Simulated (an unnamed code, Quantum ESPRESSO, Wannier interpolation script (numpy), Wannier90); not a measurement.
**Turning the moments of BeCo**

The moments of BeCo are set along different axes. Does the Hall vector follow them, and does its size change?

Method: PBE, plane waves, spinors with spin–orbit coupling; Wannier interpolation on the unnamed code's states.

## 1. The starting structure

It takes space group Pm-3m (No. 221, cubic). The conventional cell has a = 2.606 Å, b = 2.606 Å, c = 2.606 Å, α = 90.00°, β = 90.00°, γ = 90.00°. Nearest to Be lie 8 Co at 2.26 Å. Nearest to Co lie 8 Be at 2.26 Å. Farther neighbours are not listed.

The cell is taken from the Crystallography Open Database. 

## 2. The state with spin–orbit coupling, the unnamed code

Anomalous and spin Hall currents need spin–orbit coupling here, so the states are spinors from the start. The run fixes the density and the energy scale for the windows of the Wannier step. With the coupling on, the direction of the moments lowers the symmetry and decides which components may be finite. A path through the zone is solved too, as a test for the model.

Starting order: parallel moments, majority spin along (0.00, 0.00, 1.00).

Contents of input.yaml:

```yaml
crystal:
  lattice:
    - [2.606, 0.0, 0.0]
    - [0.0, 2.606, 0.0]
    - [0.0, 0.0, 2.606]
  atoms:
    - { symbol: Be, position: [0.0, 0.0, 0.0] }
    - { symbol: Co, position: [0.5, 0.5, 0.5], spin: 2.0, spin_axis: [0.0, 0.0, 1.0] }
kpoints:
  mp_grid: { grid: [8, 8, 8] }
  band_path:
    path:
      - [0.0, 0.0, 0.0]
      - [0.0, 0.5, 0.0]
      - [0.5, 0.5, 0.0]
      - [0.0, 0.0, 0.0]
      - [0.5, 0.5, 0.5]
      - [0.0, 0.5, 0.0]
    npoints: 15
scf:
  occupations: { method: fermi_dirac, width: 0.05 }
  n_extra_bands: 17
  max_iter: 120
hamiltonian:
  xc: pbe
  pseudopotentials: { kind: nc_fr }
magnetization:
  noncollinear: true
  spin_orbit: true
basis:
  ecutwfc: 1040.0
output:
  write_bands: true
  eigenvalues: true
checkpoint:
  write: ck
```

Started as:

```sh
$ dft run input.yaml --threads 2 --pin off --max-ram 6144MiB --backend cpu --events-out ev --progress --plain --runs-dir out
```

Numbers of over 12 decimals in the logs are rounded to 6 here.

The program printed:

```text
Warning: basis.ecutwfc = 1040 eV is below the records' recommended 1306.14654 eV, and the density's cutoff is lower with it unless basis.ecutrho_ratio is high enough to keep the records' density cutoff: compare with a run at a higher cutoff
scf.n_extra_bands = 17 over 21 filled bands (N_el = 21.0): the run solves 38 bands
Engine: dft, aarch64-unknown-linux-gnu
Pseudopotentials: kind: nc_fr
[...]
k-point 0: bands = [... 17 lower, 14.7594, 14.7981, 15.2495, 15.2950, 15.3342, 22.5806, 22.5941, 22.6574, ... 13 higher]
  k-point 1: bands = [... 17 lower, 14.5962, 14.7705, 15.0302, 15.1160, 15.3082, 21.1166, 21.1276, 23.1247, ... 13 higher]
  k-point 2: bands = [... 17 lower, 14.1611, 14.5664, 14.6243, 14.8295, 15.3433, 18.5757, 18.7137, 24.4966, ... 13 higher]
  k-point 74: bands = [... 17 lower, 15.4528, 15.9654, 15.9658, 21.5082, 21.5175, 21.7247, 21.7343, 21.7433, ... 13 higher]
[key lines of the parts left out:]
SCF converged after 18 iterations
Magnetization: |M| = 0.4258 μB,  M = (-0.0000, +0.0000, +0.4258) μB
Free energy (F): -4543.968525 eV
Fermi energy:    15.088081 eV
```

The job ended after 43 s (2 threads of Arm Neoverse V2, shared host; peak memory 0.48 GiB).

Read from the output:

```yaml
fermi_energy: 15.09 eV
magnetization: 0.4258 μB
```

The largest moment ends at 0.45 μB, far under the largest typed one.

The cutoff lies under the one recommended for these potentials, to save time; total energies need not be converged at it.

## 3. Wannier functions

Hall sums need up to millions of k-points, far too many to solve directly. Wannier functions carry the Hamiltonian from a coarse mesh to any point. States in the frozen window are kept exactly on the mesh, and the wide outer window gives the s and p orbitals states to project on.

Trial orbitals: Be 2s, Be 2p, Co 4s, Co 4p and Co 3d (26 spinor functions). The windows are counted from the Fermi energy of the run before: outer to 48.0 eV above it, frozen to 3.0 eV.

input.yaml, the sections that differ from step 2:

```yaml
kpoints:
  mp_grid: { grid: [8, 8, 8] }
checkpoint:
  read: ck
  post_process_only: true
output:
  wannier:
    kmesh: [5, 5, 5]
    projections:
      - { species: Be, l: s, shell: 2 }
      - { species: Be, l: p, shell: 2 }
      - { species: Co, l: s, shell: 4 }
      - { species: Co, l: p, shell: 4 }
      - { species: Co, l: d, shell: 3 }
    seedname: w
    disentanglement: { window: [5.32, 63.09], frozen_window: [5.32, 18.09] }
# crystal, scf, hamiltonian, magnetization, basis: as in step 2
```

The program printed:

```text
[...]
Be: the file doesn't list 2p, so it is added from the neutral free atom
Co: the file doesn't list 4p, so it is added from the neutral free atom
[...]
Crystal: 2 atoms, lattice volume = 17.698 Å³
Basis set: ecut = 1040 eV, 1357 PW (Γ)
Bands: 38, of which v1, the nominal top of the filled ones, is band 21 counted from 1 (20 counted from 0)
Symmetry: 8 space group operations + 8 with time reversal
[...]
--- Band table (eV; the first three rows and the last of 75) ---
  k-point 0: bands = [... 17 lower, 14.7594, 14.7981, 15.2495, 15.2950, 15.3342, 22.5806, 22.5941, 22.6574, ... 13 higher]
  k-point 1: bands = [... 17 lower, 14.5962, 14.7705, 15.0302, 15.1160, 15.3082, 21.1166, 21.1276, 23.1247, ... 13 higher]
  k-point 2: bands = [... 17 lower, 14.1611, 14.5664, 14.6243, 14.8295, 15.3433, 18.5757, 18.7137, 24.4966, ... 13 higher]
  k-point 74: bands = [... 17 lower, 15.4528, 15.9654, 15.9658, 21.5082, 21.5175, 21.7247, 21.7343, 21.7433, ... 13 higher]
[key lines of the parts left out:]
Magnetization: |M| = 0.4258 μB,  M = (-0.0000, +0.0000, +0.4258) μB
Free energy (F): -4543.968525 eV
Fermi energy:    15.088081 eV
```

Wall time 48 s (2 threads); peak memory 0.84 GiB.

The run warns that some states missed the solver's threshold; the test on the path below shows whether that reached the model.

The run wrote the overlaps, projections and energies for the next step.

## 4. Sums over the zone

Now the model is summed over the zone. Several meshes show the convergence; the finer ones use the symmetry of the state to skip equivalent points.

A script picks the subspace from the projections, lowers the spread by a short descent, and takes spin and orbital operators from the orthonormalised projections. Pairs of states closer than 0.02 eV are damped in the spin and orbital sums (the key broadening serves the optics alone). Meshes are rounded to multiples of the Wannier mesh, and the results are averaged over the point group, which imposes its zeros and equalities. The tops of the windows are set anew from the energies on the Wannier mesh. Vectors are given as (σ_yz, σ_zx, σ_xy). The axis is that of the majority spin, which the programs print as a positive magnetization (up less down electrons); the magnetic moment of electrons points against their spin, so papers that count along it give the other sign.

Contents of berry.in:

```
seed = w
model = projections
fermi_energy = 15.08808
temperature = 200
threads = 2
electrons = 11
moments = -0.000 0.000 0.003  0.000 -0.000 0.446
meshes = 25 25 25  55 55 55  80 80 80
reduce_mesh = true
outer_window = 5.32 62.62
frozen_window = 5.32 18.09
subspace_iterations = 15
spread_steps = 150
start = atomic
broadening = 0.2
plane = -0.5 -0.0 -0.5  1 0 0  0 0 1
plane_points = 61
node_window = 0.2
node_mesh = 14
tight_binding_limit = true
bands_file = bands.tsv
path = 0 0 0  0 0.5 0  0.5 0.5 0  0 0 0  0.5 0.5 0.5  0 0.5 0
check_window = 1.5
```

Started as:

```sh
$ python berry.py berry.in
```

The program printed:

```text
Wannier interpolation of Berry-phase quantities

 bands 62, functions 26, k-points 125 (5 5 5), neighbours 6
 states in the outer window: 44 to 51; frozen: 12 to 14
 subspace: Omega_I = 13.9488 A^2 after 15 iterations; least singular value of the projections 1.00e-01; spread descent 44 steps; share on the trial orbitals 0.9918
 total spread 22.7419 A^2
   n      centre (A)                     spread (A^2)
   1    0.0000    0.0000    0.0000     0.9682
   2    0.0000    0.0000    0.0000     0.9702
   3    0.0000    0.0000    0.0000     0.8171
   4    0.0000    0.0000    0.0000     0.8201
   5    0.0000    0.0000    0.0000     0.8171
   6    0.0000    0.0000    0.0000     0.8201
[...]
sums are averaged over 16 operations of the point group (8 with time reversal)
 Fermi level of the model for 11 electrons at 200 K: 15.0653 eV (-23 meV from the typed one)

 bands on the path within 1.5 eV of the Fermi level: miss against the run's own, r.m.s. 14.4 meV, largest 61 meV (969 levels)
 model ready after 11 s

 anomalous Hall conductivity at the Fermi level (S/cm)
   mesh            T = 0: yz          zx          xy    |  T: yz          zx          xy       seconds   points summed
   25   25   25          0.0         0.0       208.1  |         0.0         0.0       195.1       9.3     15625
   55   55   55          0.0         0.0       111.5  |         0.0         0.0       222.3       9.4     15750
   80   80   80          0.0         0.0       355.2  |         0.0         0.0       251.8      29.8     50625
 mesh 25 25 25: spin Hall z:xy x:yz y:zx     139.5     245.8     105.2; orbital     943.4     901.0     917.3; Nernst   0.000   0.000   0.049
 mesh 55 55 55: spin Hall z:xy x:yz y:zx     123.4     314.5     179.3; orbital     931.5     883.8     897.8; Nernst   0.000   0.000  -0.382
 mesh 80 80 80: spin Hall z:xy x:yz y:zx     134.3     309.7     187.7; orbital     948.5     909.0     918.7; Nernst   0.000   0.000   0.057
 without the off-diagonal position elements, mesh 55 55 55, at T:         0.0         0.0       223.0
 largest part removed by the averaging on the shifted mesh 25 25 25 (noise of model and mesh): ahc 4, shc 83, ohc 42

 at the Fermi level, T = 200 K: states below 11.000, density of states 1.878 /eV a cell
 anomalous Nernst conductivity yz zx xy (A/(m K)):     0.000     0.000     0.057
 plasma energies xx yy zz (eV):    6.773    6.773    6.791
 spin moment of the model (muB):    0.000    0.000    0.430
 orbital moment about the atoms (muB):   0.0000   0.0000   0.0391
 spin Hall conductivity ((hbar/e) S/cm); rows current, columns field
   x         0.0        0.0        0.0
             0.0        0.0      309.7
             0.0     -187.7        0.0
   y         0.0        0.0     -309.7
             0.0        0.0        0.0
           187.7        0.0        0.0
   z         0.0      134.3        0.0
          -134.3        0.0        0.0
             0.0        0.0        0.0
 orbital (atom-centred) Hall conductivity ((hbar/e) S/cm); rows current, columns field
   x         0.0        0.0        0.0
             0.0        0.0      909.0
             0.0     -918.7        0.0
   y         0.0        0.0     -909.0
             0.0        0.0        0.0
           918.7        0.0        0.0
   z         0.0      948.5        0.0
          -948.5        0.0        0.0
             0.0        0.0        0.0
[...]
curvature map on 61 x 61 points: largest |Omega| x y z (A^2)        3.3        0.0        9.1

 touching points of neighbouring bands within 0.2 eV: 14 found (5 s; the search isn't exhaustive)
    k (fractional)              lower band  E-EF (eV)  Chern number
   0.0276  -0.1326   0.0000       10      -0.023 line or unresolved
  -0.1326   0.0276   0.0000       10      -0.023 line or unresolved
  -0.0456  -0.0663   0.0000       10       0.133 line or unresolved
   0.0278   0.1527   0.0000       10      -0.091 line or unresolved
   0.1527   0.0278   0.0000       10      -0.091 line or unresolved
  -0.3524  -0.4045   0.5000        8       0.107 line or unresolved
  -0.4045  -0.3524   0.5000        8       0.107 line or unresolved
  -0.0313   0.1726   0.0000       10      -0.164 line or unresolved
   0.1726  -0.0313   0.0000       10      -0.164 line or unresolved
   0.3928  -0.3459  -0.5000        8       0.038 line or unresolved
  -0.3459   0.3928  -0.5000        8       0.038 line or unresolved
   0.1864  -0.1379   0.5000       11      -0.151 line or unresolved
  -0.1379   0.1864   0.5000       11      -0.151 line or unresolved
   0.1623   0.1599   0.5000       11      -0.145 line or unresolved

 done after 73 s
```

Wall time 74 s (2 threads); peak memory 0.38 GiB; 2.2 min of CPU time.

Counting electrons on the dense mesh moves the Fermi energy by -23 meV from the typed one; the mesh and smearing of the self-consistent run and the miss of the model all enter. All sums of the script use the moved value.

The model follows the run's bands within 1.5 eV of the Fermi energy to 14 meV r.m.s. and 61 meV at worst, inside the 50 and 400 meV that were set as limits.

On the meshes from coarse to fine the Hall conductivity along the spin axis at 200 K reads 195, 222 and 252 S/cm. The last step changes it by about 12 %, so the sum is not converged.

On the meshes from coarse to fine the spin Hall component z:xy at 200 K reads 140, 123 and 134 (hbar/e) S/cm. The last step changes it by about 8 %.

T = 200 K, mesh [80, 80, 80]. The anomalous Hall conductivity, xy by shift of the Fermi energy, zero at the neutral filling:

shift of the Fermi energy (eV), anomalous Hall conductivity, xy (S/cm) and a bar from the least value:
```
    -1.50       -447 #############
    -1.40        -44 ####################
    -1.30        398 ##########################
    -1.20        633 ##############################
    -1.10        606 ##############################
    -1.00       -435 ##############
    -0.90       -621 ###########
    -0.80       -920 ######
    -0.65      -1321 
    -0.55      -1056 ####
    -0.45       -586 ###########
    -0.35       -182 #################
    -0.25         28 #####################
    -0.15        -17 ####################
    -0.05        239 ########################
     0.00        252 ########################
     0.05        236 ########################
     0.15        187 #######################
     0.25         68 #####################
     0.35        -50 ####################
     0.45        -29 ####################
     0.55         11 ####################
     0.65         31 #####################
     0.80         90 ######################
     0.90         91 ######################
     1.00         84 ######################
     1.10         47 #####################
     1.20         31 #####################
     1.30         34 #####################
     1.40         11 ####################
     1.50        -15 ####################
```

T = 200 K, mesh [80, 80, 80]. The spin Hall conductivity, z:xy by shift of the Fermi energy, zero at the neutral filling:

shift of the Fermi energy (eV), spin Hall conductivity, z:xy ((hbar/e) S/cm) and a bar from the least value:
```
    -1.50       -537 #######
    -1.40       -622 ####
    -1.35       -628 ####
    -1.25       -608 #####
    -1.20       -637 ####
    -1.10       -747 
    -1.00       -666 ###
    -0.95       -593 #####
    -0.85       -525 #######
    -0.75       -609 #####
    -0.70       -644 ###
    -0.60       -335 ##############
    -0.55       -174 ###################
    -0.45        -47 ########################
    -0.35        -20 #########################
    -0.30        -58 #######################
    -0.20        -93 ######################
    -0.10         85 ############################
    -0.05        122 #############################
     0.00        134 ##############################
     0.05        142 ##############################
     0.10        134 ##############################
     0.20        105 #############################
     0.30         85 ############################
     0.35         87 ############################
     0.45         82 ############################
     0.55         92 ############################
     0.60         79 ############################
     0.70         94 ############################
     0.75         95 ############################
     0.85        113 #############################
     0.95         97 ############################
     1.00         91 ############################
     1.10         71 ############################
     1.20         50 ###########################
     1.25         57 ###########################
     1.35         48 ###########################
     1.40         47 ###########################
     1.50         58 ###########################
```

## 5. Self-consistent run, the unnamed code

The moments are set along another axis, and the chain is run anew.

Starting order: parallel moments, majority spin along (0.58, 0.58, 0.58).

input.yaml, the sections that differ from step 3:

```yaml
crystal:
  lattice:
    - [2.606, 0.0, 0.0]
    - [0.0, 2.606, 0.0]
    - [0.0, 0.0, 2.606]
  atoms:
    - { symbol: Be, position: [0.0, 0.0, 0.0] }
    - { symbol: Co, position: [0.5, 0.5, 0.5], spin: 2.0, spin_axis: [0.57735027, 0.57735027, 0.57735027] }
kpoints:
  mp_grid: { grid: [8, 8, 8] }
  band_path:
    path:
      - [0.0, 0.0, 0.0]
      - [0.0, 0.5, 0.0]
      - [0.5, 0.5, 0.0]
      - [0.0, 0.0, 0.0]
      - [0.5, 0.5, 0.5]
      - [0.0, 0.5, 0.0]
    npoints: 15
output:
  write_bands: true
  eigenvalues: true
checkpoint:
  write: ck
# scf, hamiltonian, magnetization, basis: as in step 3
```

Started as:

```sh
$ dft run input.yaml --threads 2 --pin off --max-ram 6144MiB --backend cpu --events-out ev --progress --plain --runs-dir out
```

The program printed:

```text
[...]
Crystal: 2 atoms, lattice volume = 17.698 Å³
Basis set: ecut = 1040 eV, 1357 PW (Γ)
Bands: 38, of which v1, the nominal top of the filled ones, is band 21 counted from 1 (20 counted from 0)
Symmetry: 6 space group operations + 6 with time reversal
[...]
k-points: 65 of 512 (time reversal used)
[...]
k-point 0: bands = [... 17 lower, 14.7596, 14.7980, 15.2493, 15.2952, 15.3341, 22.5806, 22.5942, 22.6574, ... 13 higher]
  k-point 1: bands = [... 17 lower, 14.5774, 14.7766, 15.0462, 15.0966, 15.3116, 21.1166, 21.1276, 23.1293, ... 13 higher]
  k-point 2: bands = [... 17 lower, 14.1439, 14.5821, 14.6157, 14.8255, 15.3440, 18.5756, 18.7138, 24.4981, ... 13 higher]
  k-point 64: bands = [... 17 lower, 15.4525, 15.9655, 15.9655, 21.5082, 21.5175, 21.7247, 21.7344, 21.7431, ... 13 higher]
[key lines of the parts left out:]
SCF converged after 18 iterations
Magnetization: |M| = 0.4258 μB,  M = (+0.2458, +0.2458, +0.2458) μB
Free energy (F): -4543.968525 eV
Fermi energy:    15.088061 eV
```

The job ended after 38 s (2 threads; peak memory 0.47 GiB; 76 s of CPU time).

Numbers from this step:

| Property | Result |
| --- | --- |
| Fermi energy | 15.09 eV |
| magnetization | 0.4258 μB |

The largest moment ends at 0.45 μB, far under the largest typed one.

## 6. Wannier functions

The Wannier step is made anew for this run.

Trial orbitals: Be 2s, Be 2p, Co 4s, Co 4p and Co 3d (26 spinor functions). The windows are counted from the Fermi energy of the run before: outer to 48.0 eV above it, frozen to 3.0 eV.

input.yaml, the sections that differ from step 5:

```yaml
kpoints:
  mp_grid: { grid: [8, 8, 8] }
checkpoint:
  read: ck
  post_process_only: true
output:
  wannier:
    kmesh: [5, 5, 5]
    projections:
      - { species: Be, l: s, shell: 2 }
      - { species: Be, l: p, shell: 2 }
      - { species: Co, l: s, shell: 4 }
      - { species: Co, l: p, shell: 4 }
      - { species: Co, l: d, shell: 3 }
    seedname: w
    disentanglement:
      window: [5.32, 63.09]
      frozen_window: [5.32, 18.09]
      conv_tol: 1.0e-07
      mix: 1.0
    minimise: true
    conv_tol: 1.0e-05
    max_iter: 1500
    write_tb: true
    ahc: { kmesh: [20, 20, 20], sigma_tolerance_s_per_cm: 10.0 }
# crystal, scf, hamiltonian, magnetization, basis: as in step 5
```

The program printed:

```text
[...]
Be: the file doesn't list 2p, so it is added from the neutral free atom
Co: the file doesn't list 4p, so it is added from the neutral free atom
[...]
Crystal: 2 atoms, lattice volume = 17.698 Å³
Basis set: ecut = 1040 eV, 1357 PW (Γ)
Bands: 38, of which v1, the nominal top of the filled ones, is band 21 counted from 1 (20 counted from 0)
Symmetry: 6 space group operations + 6 with time reversal
[...]
k-point 2: bands = [... 17 lower, 14.1439, 14.5821, 14.6157, 14.8255, 15.3440, 18.5756, 18.7138, 24.4981, ... 13 higher]
  k-point 64: bands = [... 17 lower, 15.4525, 15.9655, 15.9655, 21.5082, 21.5175, 21.7247, 21.7344, 21.7431, ... 13 higher]
Wannier search: line search 1 of at most 1500: gauge-dependent spread (as the search counts it) 8.9318078 Å², largest recent change 4.4e0 Å² and fall left 4.5e-2 Å² against conv_tol 1.0e-5 Å², 0 stops escaped
[key lines of the parts left out:]
Magnetization: |M| = 0.4258 μB,  M = (+0.2458, +0.2458, +0.2458) μB
Free energy (F): -4543.968525 eV
Fermi energy:    15.088061 eV
```

Elapsed: 87 s, on 2 threads; peak memory 0.84 GiB.

This step gave:

- gauge-invariant spread: 13.91 Å²
- total spread: 18.05 Å²
- line searches of the spread: 41
- subspace iterations: 49
- mean miss of frozen states between mesh points: 0.008436 eV

The run warns that some states missed the solver's threshold; the test on the path below shows whether that reached the model.

(Continued in part 2 of 2.)

[Logs and program files are shortened in this print: banners, set-up blocks, solver, clock and traceback lines can be left out without a mark of their own.]

[Logs are printed without paths, hosts, clocks, repeated set-up lines and the standing remarks that a program may print on its own settings, such as how far it seeks lower states.]

[Hosts, paths, dates, database ids (printed as entryN), source tags and the programs' standing remarks are cut or masked in the printed files.]

[Where a cell is said to come from a database of computed structures, the database is the Materials Project.]

[Lattice constants of own cells that a recipe calls measured were typed without a cited source.]

[This study's Quantum ESPRESSO runs used version 7.5.]
